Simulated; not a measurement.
## C (Diamond): band edges, effective masses and transport

Aim: where do the bands of C (Diamond) have their extrema, how heavy are electrons and holes, and what Seebeck coefficient follows?

Program: an electronic-structure code. Level of theory: DFT PBE, scalar-relativistic, plane waves, PAW. Results are calculated unless marked as measured.

## Step 1: Set-up

Symmetry: Fd-3m, No. 227, cubic system. The conventional cell has a = 3.567 Å, b = 3.567 Å, c = 3.567 Å, α = 90.00°, β = 90.00°, γ = 90.00°. Nearest to C lie 4 C at 1.54 Å.

## Step 2: A first look on a coarse mesh

A cheap first run: it tells metal from semiconductor and sets the mesh and the occupations of what follows.

The input, input.yaml:

```yaml
crystal:
  lattice:
    - [0.0, 1.78337, 1.78337]
    - [1.78337, 0.0, 1.78337]
    - [1.78337, 1.78337, 0.0]
  atoms:
    - { symbol: C, position: [0.5, 0.5, 0.5] }
    - { symbol: C, position: [0.75, 0.75, 0.75] }
kpoints:
  mp_grid: { grid: [8, 8, 8] }
hamiltonian:
  xc: pbe
scf:
  occupations: { method: gaussian, width: 0.05 }
output:
  forces: true
  stress: true
  eigenvalues: true
```

Started as:

```
dft run input.yaml --threads 8 --pin off --max-ram 16384MiB --backend cpu --events-out ev --progress --plain --runs-dir out
```

Numbers of over 12 decimals in the logs are rounded to 6 here.

Log:

```text
Engine: dft, aarch64-unknown-linux-gnu
Pseudopotentials: kind: paw
Pseudopotential: C, paw, valence charge 4, recommended cutoff 420 eV (normal), C.paw
Functional definition: PBE
  parameter kappa = 0.804
  parameter beta = 0.066725
  exchange = pbe_x(kappa = kappa, mu = beta*pi^2/3)
  correlation = pbe_c(beta = beta)
Crystal: 2 atoms, lattice volume = 11.344 Å³
Basis set: ecut = 420 eV, 229 PW (Γ), exchange–correlation on 36×36×36 points (8 copies of the dense FFT grid, shifted against one another)
Bands: 8, of which v1, the nominal top of the filled ones, is band 4 counted from 1 (3 counted from 0)
Symmetry: 48 space group operations
Space group: Fd-3m (ITA 227), of the structure as read, at distance tolerance 2.2e-5 Å
k-points: 29 of 512
Non-local potential: C, projectors of the file, l = 0: 2, l = 1: 2, l = 2: 1
PAW form: soft (Blöchl's): semilocal exchange-correlation on the pseudo side does not see the compensation charge
PAW one-centre angular grid: C, 110 points (default); XC on 64 Gauss nodes
Initial density: superposition of atomic densities (neutral atoms: chi_scale 0, normalization atom), corrected by the library's trained network
Initial wavefunctions: pseudopotential atomic-orbital guess
Functional: x = pbe(κ = 0.804, μ = 0.219515), c = pbe(β = 0.066725)
SCF iter   1: F=—  HF=-501.614437 eV  |F-HF|=—  |Δ(HF+E_count)|=         —  Δρ=1.77e-3  dr2=9.54e-5  ethr=1.77e-3  ⟨swp⟩=4.6  Hψ=1497  notcnv=0
preconditioner: auto → none  [insulator: Δε(μ)=4.149 eV  Ē_g=19.633 eV  σ=0.050 eV  W_gap=1.00  n_scr=0 (ndim 8)  ℏωp=31.2 eV  f_vac=0.000  D(μ)=0.00/eV (n_scr^D=0)  ε∞_Penn≈3.5]
SCF iter   2: F=—  HF=-501.614569 eV  |F-HF|=—  |Δ(HF+E_count)|=   1.32e-4  Δρ=9.07e-4  dr2=2.60e-5  ethr=1.19e-6  ⟨swp⟩=2.1  Hψ=568  notcnv=0
SCF iter   3: F=—  HF=-501.614620 eV  |F-HF|=—  |Δ(HF+E_count)|=   5.14e-5  Δρ=1.37e-4  dr2=1.36e-6  ethr=3.25e-7  ⟨swp⟩=2.2  Hψ=344  notcnv=0
SCF iter   4: F=—  HF=-501.614620 eV  |F-HF|=—  |Δ(HF+E_count)|=   4.58e-7  Δρ=6.25e-5  dr2=2.43e-7  ethr=1.71e-8  ⟨swp⟩=1.2  Hψ=244  notcnv=0
iter 5 did not close the SCF: its close was put off for the readings that it lacked (scf_convergence_deferred on its scf_iter line)
SCF iter   5: F=-501.614620 eV  HF=-501.614620 eV  |F-HF|=4.91e-11  |Δ(HF+E_count)|=   2.13e-8  Δρ=4.41e-6  dr2=9.24e-10  ethr=3.03e-9  ⟨swp⟩=2.3  Hψ=344  notcnv=0
SCF iter   6: F=-501.614620 eV  HF=-501.614620 eV  |F-HF|=8.24e-12  |Δ(HF+E_count)|=  9.42e-11  Δρ=4.91e-7  dr2=8.01e-12  ethr=1.15e-11  ⟨swp⟩=1.3  Hψ=699  notcnv=0
SCF 1 converged in 6 iterations: F = -501.614620 eV  dr2 = 8.01e-12
  greatest PAW one-centre occupation: 0.644 electrons in one spin orbital (limit 2), on the C atom at site 1 (counted from 0), in its partial waves of l = 0
SCF converged after 6 iterations
Free energy (F): -501.614620 eV
Harris-Foulkes:  -501.614620 eV  (|F-HF|=8.24e-12)
Internal energy: -501.614620 eV  (E = F + TS)
E sigma→0 (E₀):  -501.614620 eV
Fermi energy:    15.386637 eV
--- Per-component energies (eV) ---
  E_band       = 34.709820
  E_kinetic    = 184.543377
  E_local      = -122.406231  (includes V_loc(G=0)·N_el)
  E_nonlocal   = 53.314156
  E_hartree    = 26.771084
  E_xc         = -97.431307
  E_vxc        = -120.956983  (∫ρ·V_xc dr)
  E_paw        = -198.444353  (= ΣΔE_a)
  E_vpaw       = -13.326673  (= ΣTr[D̂ρ^β])
  E_aug_tail   = 0.000018  (compensation charges beyond the density's cutoff)
  E_ewald      = -347.961363
  E_smearing   = -0.000000  (= −TS)
  E_closure    = 0.000000  (closes the sum)
  Σ components = -501.614620   (vs F -501.614620, Δ=0.00e0)
--- Forces (eV/Å), atoms counted from 1 ---
  atom   1  C      0.00000000    -0.00000000    -0.00000000
  atom   2  C      0.00000000    -0.00000000    -0.00000000
  max |Σ_I F_I| component: 7.40e-17 eV/Å
--- Stress (GPa, compression-positive) ---
        1.788583       0.000000      -0.000000
       -0.000000       1.788583       0.000000
       -0.000000       0.000000       1.788583
  P = ⅓ Tr σ = 1.7886 GPa (17.886 kbar)
--- Band table (eV; the first three rows and the last of 29) ---
  k-point 0: bands = ["-8.1623", "13.3168", "13.3168", "13.3168", "18.9107", "18.9107", "18.9107", "26.5949"]
  k-point 1: bands = ["-7.7304", "10.9000", "12.6635", "12.6635", "19.7686", "19.7686", "20.1938", "26.9667"]
  k-point 2: bands = ["-6.4476", "6.7233", "11.5668", "11.5668", "21.1105", "21.1105", "21.4552", "27.9172"]
  k-point 28: bands = ["1.3398", "1.3398", "4.9894", "4.9894", "23.9398", "23.9398", "25.6204", "25.6204"]
```

The job ended after 0.15 s (8 threads of Arm Neoverse V2, shared host; peak memory 0.23 GiB).

A gap read on the k-mesh alone can miss the band edges.

This step gave:

* free energy: -501.6146 eV
* pressure: 1.789 GPa
* energy per atom: -250.8073 eV
* volume per atom: 5.672 Å³/atom
* VBM k: 0, 0, 0
* CBM k: 0, 0.375, 0.375
* gap on the ground-state mesh: 4.140 eV
* direct gap on the ground-state mesh: 5.594 eV

The cell starts compressed (1.8 GPa), and the mesh shows a gap of 4.14 eV.

## Step 3: Run at the given cell

The cell keeps its given size, so that the results do not carry the functional's error in volume. Symmetry or small forces leave the ions in place.

input.yaml, the sections that differ from step 2:

```yaml
kpoints:
  mp_grid: { grid: [12, 12, 12] }
scf:
  occupations: { method: gaussian, width: 0.02 }
output:
  forces: true
  stress: true
  eigenvalues: true
  populations: true
  write_density: true
  write_potential: true
  elf: true
  volumetric_format: npy
# crystal, hamiltonian: as in step 2
```

Log:

```text
[...]
Crystal: 2 atoms, lattice volume = 11.344 Å³
Basis set: ecut = 420 eV, 229 PW (Γ), exchange–correlation on 36×36×36 points (8 copies of the dense FFT grid, shifted against one another)
Bands: 8, of which v1, the nominal top of the filled ones, is band 4 counted from 1 (3 counted from 0)
Symmetry: 48 space group operations
[...]
k-points: 72 of 1728
[...]
SCF iter   1: F=—  HF=-501.615430 eV  |F-HF|=—  |Δ(HF+E_count)|=         —  Δρ=1.75e-3  dr2=9.13e-5  ethr=1.77e-3  ⟨swp⟩=5.2  Hψ=3782  notcnv=0
[...]
SCF iter   6: F=-501.615583 eV  HF=-501.615583 eV  |F-HF|=7.50e-12  |Δ(HF+E_count)|=  1.93e-12  Δρ=5.27e-7  dr2=9.46e-12  ethr=1.18e-11  ⟨swp⟩=4.0  Hψ=2458  notcnv=0
SCF 1 converged in 6 iterations: F = -501.615583 eV  dr2 = 9.46e-12
[...]
SCF converged after 6 iterations
Free energy (F): -501.615583 eV
[...]
Internal energy: -501.615583 eV  (E = F + TS)
E sigma→0 (E₀):  -501.615583 eV
Fermi energy:    15.396530 eV
[...]
--- Stress (GPa, compression-positive) ---
        1.781815      -0.000000      -0.000000
        0.000000       1.781815      -0.000000
       -0.000000       0.000000       1.781815
  P = ⅓ Tr σ = 1.7818 GPa (17.818 kbar)
--- Band table (eV; the first three rows and the last of 72) ---
[...]
--- Löwdin populations: 2 sites ---
  site symbol       q [e]
     0      C      3.9861
     1      C      3.9861
  spilling = 0.003486 (of n_electrons = 8.000000)
```

Wall time 0.22 s (8 threads); peak memory 0.25 GiB.

Numbers from this step:

| Property | Result |
| --- | --- |
| free energy | -501.6156 eV |
| pressure | 1.782 GPa |
| energy per atom | -250.8078 eV |
| CBM k | 0, 0.3333, 0.3333 |
| gap on the ground-state mesh | 4.160 eV |

Valence density in the ac plane of a cell with a along [110], b along [-110] and c along [001] of the cube at fractional y = 0.000, with atoms of C within 0.2 Å of it. It is the smooth field of the valence electrons, not physical close to the nuclei.

Ten even steps from '0' (0.1 e/Å³) to '9' (1.8 e/Å³), each cell a mean:
```
95211479521147
42000144200014
10000011000001
00000000000000
00132100013210
01576300157630
24899632489963
78989877898987
99544799954479
```
Columns run along a (5.0 Å), rows up along c (3.6 Å), edges of the conventional cell, whose origin can differ from the input's. Atoms in or near the plane, at fractional coordinates: C at (0.00, 0.00), C at (0.50, 0.00), C at (0.25, 0.25), C at (0.75, 0.25).

ELF in the ac plane of a cell with a along [110], b along [-110] and c along [001] of the cube at fractional y = 0.000, with atoms of C within 0.2 Å of it. It is the smooth field of the valence electrons, not physical close to the nuclei.

Ten even steps from '_' (0.03) to '@' (0.90), each cell a mean:
```
--++==::--++----++==::--++--
**==..____--++**==..____--++
::..________::::..________::
______....__________....____
__..--++==::____..--++==::__
..--++======::..--++======::
++##++..--##**++##++..--##**
**@@%%++##@@%%**@@%%++##@@%%
::##%%**##%%==::##%%**##%%==
```
Columns run along a (5.0 Å), rows up along c (3.6 Å), edges of the conventional cell, whose origin can differ from the input's. Atoms in or near the plane, at fractional coordinates: C at (0.00, 0.00), C at (0.50, 0.00), C at (0.25, 0.25), C at (0.75, 0.25).

Electrostatic potential energy in the ac plane of a cell with a along [110], b along [-110] and c along [001] of the cube at fractional y = 0.000, with atoms of C within 0.2 Å of it. With pseudopotentials it is smooth inside the atoms' cores, unlike the true potential.

Ten even steps from '0' (-61 eV) to '9' (14 eV), each cell a mean:
```
15999721599972
78999987899998
99999999999999
99999999999999
99989999998999
99634899963489
98301799830179
57634765763476
04888710488871
```
Columns run along a (5.0 Å; values clipped at the 3rd and 97th percentile), rows up along c (3.6 Å), edges of the conventional cell, whose origin can differ from the input's. Atoms in or near the plane, at fractional coordinates: C at (0.00, 0.00), C at (0.50, 0.00), C at (0.25, 0.25), C at (0.75, 0.25).

## Step 4: Bands over the whole zone

Transport needs the bands over the whole zone. They are solved at fixed density on 24×24×24 points, with empty bands.

input.yaml, the sections that differ from step 3:

```yaml
kpoints:
  mp_grid: { grid: [12, 12, 12] }
  band_path:
    path:
      - [[0.0, 0.0, 0.0], [0.5, 0.0, 0.5], [0.625, 0.25, 0.625]]
      - [[0.375, 0.375, 0.75], [0.0, 0.0, 0.0], [0.5, 0.5, 0.5], [0.5, 0.25, 0.75], [0.5, 0.0, 0.5]]
    npoints: 8
scf:
  occupations: { method: gaussian, width: 0.01 }
  n_extra_bands: 8
output:
  eigenvalues: true
  boltztrap: { nscf_kmesh: [24, 24, 24] }
checkpoint:
  read: start.run
  write: ck
  compress: false
  write_wavefunctions: false
  write_every: 100000
# crystal, hamiltonian: as in step 3
```

Log:

```text
Warning: checkpoint.read: basis.xc_grid differs: saved 2, current 1 (points along each axis for each point of the dense box; where the key is left out runs that use forces, runs that use the stress, dielectric runs by a finite field, finite-displacement phonons, runs of phonons.displacement_patterns under a GGA or a meta-GGA, phonons by method: dfpt, dielectric runs by the response, runs on support functions, runs on [...]
[...]
Crystal: 2 atoms, lattice volume = 11.344 Å³
Basis set: ecut = 420 eV, 229 PW (Γ)
Bands: 12, of which v1, the nominal top of the filled ones, is band 4 counted from 1 (3 counted from 0)
Symmetry: 48 space group operations
[...]
k-points: 72 of 1728
[...]
iter 1 solved again at ethr=7.71e-8 eV; its pass at ethr=3.10e-3 eV (dr2=6.17e-6 eV) is discarded
SCF iter   1: F=—  HF=-501.615582 eV  |F-HF|=—  |Δ(HF+E_count)|=         —  Δρ=7.38e-7  dr2=1.42e-11  ethr=7.71e-8  ⟨swp⟩=3.0  Hψ=7027  notcnv=0
eigensolver tolerance schedule: the retry pair's looser diagonalisation over-reported the residual by 433395.90 of it (diagonalisation noise at an unbounded share of the residual, at the tolerance the schedule requests for it); recorded, not acted on — ethr = c·dr2/N_el stays at c = 1.0e-1
[...]
SCF iter   6: F=-501.615582 eV  HF=-501.615582 eV  |F-HF|=5.68e-14  |Δ(HF+E_count)|=  5.68e-14  Δρ=4.89e-10  dr2=5.22e-18  ethr=1.00e-12  ⟨swp⟩=1.0  Hψ=2016  notcnv=0
SCF 1 converged in 6 iterations: F = -501.615582 eV  dr2 = 5.22e-18
[...]
NSCF: frozen V_eff on 50 k-points
[...]
SCF converged after 6 iterations
Free energy (F): -501.615582 eV
[...]
Internal energy: -501.615582 eV  (E = F + TS)
E sigma→0 (E₀):  -501.615582 eV
Fermi energy:    15.396557 eV
[...]
--- Band table (eV; the first three rows and the last of 72) ---
  k-point 0: bands = [-8.1626, 13.3165, 13.3165, 13.3165, 18.9104, 18.9104, 18.9104, 26.5945, ... 4 higher]
  k-point 1: bands = [-7.9703, 12.0887, 12.9927, 12.9927, 19.3331, 19.3331, 19.6249, 26.7612, ... 4 higher]
  k-point 2: bands = [-7.3960, 9.5581, 12.2903, 12.2903, 20.2512, 20.2512, 20.7088, 27.2417, ... 4 higher]
  k-point 71: bands = [1.3396, 1.3396, 4.9892, 4.9892, 23.9396, 23.9396, 25.6201, 25.6201, ... 4 higher]
```

Wall time 0.54 s (8 threads); peak memory 0.24 GiB; 2.5 s of CPU time.

The electronic bands at the labelled points (eV, zero at the Fermi level of the run; v1 is the highest filled band, c1 the lowest empty one):

```csv
point,v3,v2,v1,c1,c2,c3
Γ,-2.08,-2.08,-2.08,3.51,3.51,3.51
halfway,-6.60,-6.21,-6.21,2.37,8.16,9.50
X,-14.85,-8.39,-8.39,2.69,2.69,14.72
halfway,-14.59,-9.65,-8.15,2.92,4.59,14.03
U,-13.82,-11.40,-7.45,3.60,8.66,12.28
jump to K,-13.82,-11.40,-7.45,3.60,8.66,12.28
halfway,-8.59,-7.65,-3.83,6.07,6.56,7.97
Γ,-2.08,-2.08,-2.08,3.51,3.51,3.51
halfway,-8.67,-3.83,-3.83,5.71,5.71,6.06
L,-15.46,-4.89,-4.89,6.39,6.39,6.75
halfway,-14.45,-8.40,-6.77,6.22,7.37,10.96
W,-14.06,-10.41,-10.41,8.54,8.54,10.22
halfway,-14.51,-9.40,-9.40,4.80,4.80,13.47
X,-14.85,-8.39,-8.39,2.69,2.69,14.72
```

The electronic bands as a text plot (rows in eV, shown from -10.1 to 3.5 only):

```
    3.2 |++++      ++ + ++            ++                       +
    2.7 |    +       +++                                        +
    2.1 |     +++++++
    1.5 |
    1.0 |
    0.4 |
   -0.2 |
   -0.7 |
   -1.3 |
   -1.9 |*                            **
   -2.4 | *                        ***  *
   -3.0 |                        **  *  ***
   -3.6 |  **                   *          **
   -4.1 |                          **        **
   -4.7 |    *                **   **    **    ***
   -5.3 |    *                                    ***
   -5.8 |                   **   **                 **
   -6.4 |     **           *               *
   -7.0 |       **               **                  **
   -7.5 |                **     *                      *
   -8.1 |         *** ***
   -8.7 |       **   **         *           *         * *      **
   -9.2 |                     **                             **
   -9.8 |              *                               * *
         Γ           X  U|K            Γ         L        W     X
```

The path shows an indirect gap of 4.14 eV (valence top at Γ, conduction bottom between Γ and X). The least direct gap is 5.59 eV.

## Step 5: Locating the extrema

An extremum need not lie on a mesh point. Small steps around each candidate give slope and curvature, and a Newton step moves towards the true extremum.

input.yaml, the sections that differ from step 4:

```yaml
kpoints:
  mp_grid: { grid: [12, 12, 12] }
output:
  eigenvalues: true
  eigenstates:
    kpoints:
      - [0.0, 0.375, 0.375]
      - [0.0, 0.393042196, 0.393042196]
      - [0.018042196, 0.375, 0.393042196]
      - [0.018042196, 0.393042196, 0.375]
      - [0.012757759, 0.387757759, 0.400515518]
      - [-0.012757759, 0.387757759, 0.375]
      - [0.012757759, 0.400515518, 0.387757759]
      - [-0.012757759, 0.375, 0.387757759]
      - [0.025515518, 0.387757759, 0.387757759]
      - [0.0, 0.362242241, 0.387757759]
      - [0.0, 0.356957804, 0.356957804]
      - [-0.018042196, 0.375, 0.356957804]
      - [-0.018042196, 0.356957804, 0.375]
      - [-0.012757759, 0.362242241, 0.349484482]
      - [0.012757759, 0.362242241, 0.375]
      - [-0.012757759, 0.349484482, 0.362242241]
      - [0.012757759, 0.375, 0.362242241]
      - [-0.025515518, 0.362242241, 0.362242241]
      - [0.0, 0.387757759, 0.362242241]
# crystal, hamiltonian, scf, checkpoint: as in step 4
```

Log:

```text
[...]
Crystal: 2 atoms, lattice volume = 11.344 Å³
Basis set: ecut = 420 eV, 229 PW (Γ)
Bands: 12, of which v1, the nominal top of the filled ones, is band 4 counted from 1 (3 counted from 0)
Symmetry: 48 space group operations
[...]
k-points: 72 of 1728
[...]
SCF iter   6: F=-501.615582 eV  HF=-501.615582 eV  |F-HF|=5.68e-14  |Δ(HF+E_count)|=  5.68e-14  Δρ=4.89e-10  dr2=5.22e-18  ethr=1.00e-12  ⟨swp⟩=1.0  Hψ=2016  notcnv=0
SCF 1 converged in 6 iterations: F = -501.615582 eV  dr2 = 5.22e-18
[...]
SCF converged after 6 iterations
Free energy (F): -501.615582 eV
[...]
Internal energy: -501.615582 eV  (E = F + TS)
E sigma→0 (E₀):  -501.615582 eV
Fermi energy:    15.396557 eV
[...]
--- Band table (eV; the first three rows and the last of 72) ---
  k-point 0: bands = [-8.1626, 13.3165, 13.3165, 13.3165, 18.9104, 18.9104, 18.9104, 26.5945, ... 4 higher]
  k-point 1: bands = [-7.9703, 12.0887, 12.9927, 12.9927, 19.3331, 19.3331, 19.6249, 26.7612, ... 4 higher]
  k-point 2: bands = [-7.3960, 9.5581, 12.2903, 12.2903, 20.2512, 20.2512, 20.7088, 27.2417, ... 4 higher]
  k-point 71: bands = [1.3396, 1.3396, 4.9892, 4.9892, 23.9396, 23.9396, 25.6201, 25.6201, ... 4 higher]
```

It took 0.26 s on 8 threads; peak memory 0.23 GiB.

## Step 6: Locating the extrema

input.yaml, the sections that differ from step 5:

```yaml
output:
  eigenvalues: true
  eigenstates:
    kpoints:
      - [0.0, 0.36334561, 0.36334561]
      - [0.0, 0.369359675, 0.369359675]
      - [0.006014065, 0.36334561, 0.369359675]
      - [0.006014065, 0.369359675, 0.36334561]
      - [0.004252586, 0.367598196, 0.371850783]
      - [-0.004252586, 0.367598196, 0.36334561]
      - [0.004252586, 0.371850783, 0.367598196]
      - [-0.004252586, 0.36334561, 0.367598196]
      - [0.008505173, 0.367598196, 0.367598196]
      - [0.0, 0.359093024, 0.367598196]
      - [0.0, 0.357331545, 0.357331545]
      - [-0.006014065, 0.36334561, 0.357331545]
      - [-0.006014065, 0.357331545, 0.36334561]
      - [-0.004252586, 0.359093024, 0.354840437]
      - [0.004252586, 0.359093024, 0.36334561]
      - [-0.004252586, 0.354840437, 0.359093024]
      - [0.004252586, 0.36334561, 0.359093024]
      - [-0.008505173, 0.359093024, 0.359093024]
      - [0.0, 0.367598196, 0.359093024]
# crystal, kpoints, hamiltonian, scf, checkpoint: as in step 5
```

Log:

```text
[...]
Crystal: 2 atoms, lattice volume = 11.344 Å³
Basis set: ecut = 420 eV, 229 PW (Γ)
Bands: 12, of which v1, the nominal top of the filled ones, is band 4 counted from 1 (3 counted from 0)
Symmetry: 48 space group operations
[...]
k-points: 72 of 1728
[...]
Fermi energy:    15.396557 eV
[...]
--- Band table (eV; the first three rows and the last of 72) ---
  k-point 0: bands = [-8.1626, 13.3165, 13.3165, 13.3165, 18.9104, 18.9104, 18.9104, 26.5945, ... 4 higher]
  k-point 1: bands = [-7.9703, 12.0887, 12.9927, 12.9927, 19.3331, 19.3331, 19.6249, 26.7612, ... 4 higher]
  k-point 2: bands = [-7.3960, 9.5581, 12.2903, 12.2903, 20.2512, 20.2512, 20.7088, 27.2417, ... 4 higher]
  k-point 71: bands = [1.3396, 1.3396, 4.9892, 4.9892, 23.9396, 23.9396, 25.6201, 25.6201, ... 4 higher]
[key lines of the parts left out:]
SCF converged after 6 iterations
Free energy (F): -501.615582 eV
```

Wall time 0.26 s (8 threads); peak memory 0.23 GiB; 0.89 s of CPU time.

(Continued in part 2 of 2.)

[Launcher and loader lines and one remark on files are left out of these logs.]

[Logs are printed without paths, hosts, clocks, repeated set-up lines and the standing remarks that a program may print on its own settings, such as how far it seeks lower states.]

[Hosts, paths, dates, database ids (printed as entryN), source tags and the programs' standing remarks are cut or masked in the printed files.]
